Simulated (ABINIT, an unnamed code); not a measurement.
# Excitons of NaHO (P4/nmm): kernels and approximations, part 3 of 3

Aim: follow the lowest exciton of NaHO (P4/nmm) as the mesh is refined.

ABINIT 10.8.3 and the unnamed code; LDA and many-body steps on it, plane waves. Known limits of the many-body steps: not at the basis limit; coarse k mesh; bindings not settled in the k mesh.

So far. Step 12 (Empty states on the mesh, 4×4×6 mesh, 34 bands): On this mesh the gap is 3.341 eV.

## Step 14: Window without empty bands

Level of this step: Bethe-Salpeter equation on LDA with a scissors shift, plane waves, norm-conserving pseudopotentials (ABINIT).

The input, run.abi:

```
acell 3*1.0 Angstrom
rprim 
  4.410346716200 0.000000000000 0.000000000000
  0.000000000000 4.410346716200 0.000000000000
  0.000000000000 0.000000000000 3.215392708200
ntypat 3
znucl 11 1 8
natom 6
typat 1 1 2 2 3 3
xred 
  0.000000000000 0.000000000000 0.000000000000
  0.500000000000 0.500000000000 0.000000000000
  0.000000000000 0.500000000000 0.535675870000
  0.500000000000 0.000000000000 0.464324130000
  0.000000000000 0.500000000000 0.235235840000
  0.500000000000 0.000000000000 0.764764160000
pp_dirpath "pseudos"
pseudos "Na.upf, H.upf, O.upf"
ecut 38
ngkpt 2 2 4
nshiftk 1
shiftk 0 0 0
kptopt 1
chksymbreak 0
istwfk *1
occopt 1
irdwfk 1
optdriver 99
bs_calctype 1
mbpt_sciss 3.017 eV
bs_loband 13
nband 16
bs_exchange_term 1
bs_coulomb_term 11
bs_coupling 0
bs_algorithm 1
bs_freq_mesh 0 9 0.05 eV
zcut 0.15 eV
ecuteps 3.6
ecutwfn 19
inclvkb 2
irdscr 1
indata_prefix "in"
outdata_prefix "out"
tmpdata_prefix "tmp"
```

The run is started by

```bash
> OMP_NUM_THREADS=1 mpirun -n 4 abinit run.abi > log
```

Numbers of over 12 decimals in the logs are rounded to 6 here.

Log:

```text
.Version 10.8.3 of ABINIT. v10.8.2 released Aug 2026.

 Symmetries : space group P4/n m m (#129); Bravais tP (primitive tetrag.)
================================================================================
 Values of the parameters that define the memory need of the present run
     intxc =       0    ionmov =       0      iscf =       7    lmnmax =       5
     lnmax =       5     mgfft =      36  mpssoang =       3    mqgrid =    3001
     natom =       6  nloc_mem =       1    nspden =       1   nspinor =       1
    nsppol =       1      nsym =      16    n1xccc =    2501    ntypat =       3
    occopt =       1   xclevel =       1
-    mband =          16        mffmem =           1         mkmem =           3
       mpw =        1696          nfft =       31104          nkpt =           9
================================================================================
  Rough estimation (10% accuracy) of disk space for files :
================================================================================

--------------------------------------------------------------------------------
------------- Echo of variables that govern the present computation ------------
--------------------------------------------------------------------------------
 -outvars: echo values of preprocessed input variables --------
            acell      1.8897261259E+00  1.8897261259E+00  1.8897261259E+00 Bohr

     bs_algorithm           1
     bs_freq_mesh      0.00000000E+00  3.30743900E-01  1.83746611E-03 Hartree
        bs_loband          13
      chksymbreak           0
             ecut      1.90000000E+01 Hartree
          ecuteps      3.60000000E+00 Hartree
          ecutwfn      1.90000000E+01 Hartree
-          fftalg         312
           irdscr           1
[...]
12 -1012 1 -1 1180                            pspcod,pspxc,lmax,lloc,mmax
     nproj     2     1     0
  pspatm : epsatm=    0.35439867
         --- l  ekb(1:nproj) -->
[...]
1   -0.275071
 pspatm: atomic psp has been read  and splines computed

- O Generated using ONCVPSP code by D. R. Hamann
-  8.00000   6.00000  201201                  znucl, zion, pspdat
12 -1012 2 -1 926                             pspcod,pspxc,lmax,lloc,mmax
     nproj     2     2     1
  pspatm : epsatm=    6.27558587
         --- l  ekb(1:nproj) -->
             0    6.026028    0.816167
             1   -4.798959   -1.172522
             2   -1.033686
 pspatm: atomic psp has been read  and splines computed

   1.02423282E+03                                ecore*ucvol(ha*bohr**3)
--------------------------------------------------------------------------------

 ==== K-mesh for the wavefunctions ====
 Number of points in the irreducible wedge :     9
 Reduced coordinates and weights :

     1)     0.00000000E+00  0.00000000E+00  0.00000000E+00       0.06250
     2)     5.00000000E-01  0.00000000E+00  0.00000000E+00       0.12500
     3)     5.00000000E-01  5.00000000E-01  0.00000000E+00       0.06250
[...]
Together with 16 symmetry operations and time-reversal symmetry
 yields    16 points in the full Brillouin Zone.

 ==== Q-mesh for the screening function ====
 Number of points in the irreducible wedge :     9
 Reduced coordinates and weights :

[...]
8)     5.00000000E-01  0.00000000E+00  5.00000000E-01       0.12500
     9)     5.00000000E-01  5.00000000E-01  5.00000000E-01       0.06250

 Together with 16 symmetry operations and time-reversal symmetry
 yields    16 points in the full Brillouin Zone.

--- !ERROR
message: |
    BSp%nbnds cannot be smaller than homo
    while BSp%nbnds = 16 and Dtset%nelect =    32.00

--- !ERROR
message: |
    BSp%nbnds cannot be smaller than homo
    while BSp%nbnds = 16 and Dtset%nelect =    32.00

--- from the log ---
BSp%nbnds cannot be smaller than homo
    while BSp%nbnds = 16 and Dtset%nelect =    32.00
```

The run stopped with an error.

The program's words: BSp%nbnds cannot be smaller than homo while BSp%nbnds = 16 and Dtset%nelect =    32.00

The fault put into this input: window without empty bands.

## Step 15: The runs together

| run | mesh | transitions | broadening (eV) | direct gap (eV) | lowest state (eV) | binding (eV) | mesh cell's term (eV) | tallest peak (eV) | height |
| --- | --- | --- | --- | --- | --- | --- | --- | --- | --- |
| excitons | 2×2×4 | 192 | 0.15 | 6.258 | 4.528 | 1.730 | 1.751 | 4.50 | 5.16 |
| triplet (no exchange term) | 2×2×4 | 128 | 0.15 | 6.258 | 4.445 | 1.812 | 1.751 | - | - |
| beyond Tamm-Dancoff | 2×2×4 | 128 | 0.15 | 6.258 | 4.530 | 1.728 | 1.751 | 4.50 | 5.10 |
| model screening | 2×2×4 | 192 | 0.15 | 6.258 | - | - | 1.676 | 4.60 | 4.99 |
| denser, shifted k mesh (4×4×4) | 4×4×4 | 768 | 0.15 | 6.498 | - | - | 1.056 | 5.30 | 3.97 |
| denser, shifted k mesh (4×4×6) | 4×4×6 | 1152 | 0.15 | 6.402 | - | - | 0.923 | 5.20 | 3.80 |

## Step 16: What came out

```json
{
  "excitons": "lowest state 4.528 eV (not settled in the k mesh)",
  "triplet (no exchange term)": "lowest state 4.445 eV (not settled in the k mesh)",
  "beyond Tamm-Dancoff": "lowest state 4.530 eV (not settled in the k mesh)",
  "model screening": "tallest peak 4.6 eV",
  "denser, shifted k mesh (4×4×4)": "tallest peak 5.3 eV",
  "denser, shifted k mesh (4×4×6)": "tallest peak 5.2 eV"
}
```

**Reading.** On the 2×2×4 mesh the lowest exciton lies at 4.528 eV, 1.730 eV below the direct gap; one cell of the mesh carries a screened Coulomb term of 1.75 eV by a cubic estimate, rough for this lattice, so this binding is not shown settled. Triplet (no exchange term), against «excitons (2×2×4)»: the lowest state moves by −0.083 eV (keys changed: bs_loband, bs_exchange_term and bs_freq_mesh). Triplets are dark. Beyond Tamm-Dancoff, against «excitons (2×2×4)»: the lowest state stays within 0.01 eV (keys changed: bs_loband, bs_coupling and bs_freq_mesh). Model screening, against «excitons (2×2×4)»: the tallest peak goes from 4.50 eV to 4.60 eV (keys changed: bs_coulomb_term, bs_algorithm, irdscr, mdf_epsinf, irdden, bs_haydock_niter and bs_haydock_tol). Denser, shifted k mesh (4×4×4), against «model screening (2×2×4)»: the tallest peak goes from 4.60 eV to 5.30 eV (keys changed: ngkpt, shiftk, kptopt and ecuteps). Denser, shifted k mesh (4×4×6), against «denser, shifted k mesh (4×4×4)»: the tallest peak goes from 5.30 eV to 5.20 eV (keys changed: ngkpt). For «beyond Tamm-Dancoff» the program prints the energy to 0.01 eV alone, so further digits and smaller shifts mean nothing. A rigid shift treats all transitions alike. In the G0W0 table the openings from the upper filled bands to the empty bands at the same k run from +3.04 to +3.50 eV (median +3.30), where the shift is +3.02 eV, so peaks stand off by such differences. Lines within a few meV of each other can be one level split by numerical noise, or distinct levels. Screening is static and electronic alone, and only transitions inside the band window count. The 2×2×4 mesh is coarse for this cell, which bears on the long-range parts of exchange and screening.

[Paths, hosts, dates, memory and timing lines, banners, echoed tables and standing remarks are left out of the program output.]

[Logs are printed without paths, hosts, clocks, repeated set-up lines and the standing remarks that a program may print on its own settings, such as how far it seeks lower states.]

[Runs of the session that timed out or met a known fault of the program may be left out.]

[Hosts, paths, dates, database ids (printed as entryN), source tags and the programs' standing remarks are cut or masked in the printed files.]

[G0W0 gaps are taken among the corrected bands and points alone; a level outside them can change the order at an edge.]

[Where the unnamed code stands beside ABINIT at settings called matched, ABINIT's density can come from a denser mesh and the files from another edition; pairs whose starting gaps differed by over 0.03 eV were left out, so agreement reads better than it is.]
